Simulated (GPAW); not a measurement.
Records of electronic-structure calculations.

```xyz
4
Lattice="4.633 0.000 0.000 -2.317 4.013 0.000 0.000 0.000 7.602" Properties=species:S:1:pos:R:3 pbc="T T T" subject="How the form of the self-energy moves the gap of CdTe (P6_3mc)" method="DFT, LDA, plane waves, PAW (and 3 further levels or steps)" program="GPAW 26.7.0" settings_of_one_run="cutoff 450 eV, GPAW PAW setups 1.2.1 data release, 3×3×2 k-mesh, nbands 917" cost="6 runs, 28 min in all on 4 MPI ranks of Intel Xeon Platinum 8488C (Sapphire Rapids), shared host (the runs of this entry)" notes="The cell and positions are those that the Materials Project relaxed with its own functionals (PBE, PBE+U or r2SCAN), kept fixed. This is not the form that CdTe usually takes at ambient conditions. Limits: no spin-orbit coupling. Bands and cutoff are finite, so the gap is not at the basis limit. The miss can reach some tenths of an eV and take either sign; the mesh is an error of its own. The 3×3×2 mesh is coarse for this cell, which bears on the long-range parts of exchange and screening." g0w0_godby_needs_plasmon_pole="1.321 eV" one_shot_hse06="1.416 eV" g0w0_extrapolated_in_the_cutoff="1.324 eV" one_shot_hartree_fock="6.483 eV" g0w0_full_frequency_hilbert_transform="1.274 eV" known_limits="not at the basis limit; no spin-orbit coupling; coarse k mesh"
Cd    0.000    2.675    0.003
Cd    2.317    1.338    3.804
Te    0.000    2.675    2.848
Te    2.317    1.338    6.649
```

[Paths, hosts, dates, memory and timing lines, banners, echoed tables and standing remarks are left out of the program output.]

[Logs are printed without paths, hosts, clocks, repeated set-up lines and the standing remarks that a program may print on its own settings, such as how far it seeks lower states.]

[Runs of the session that timed out or met a known fault of the program may be left out.]

[Hosts, paths, dates, database ids (printed as entryN), source tags and the programs' standing remarks are cut or masked in the printed files.]
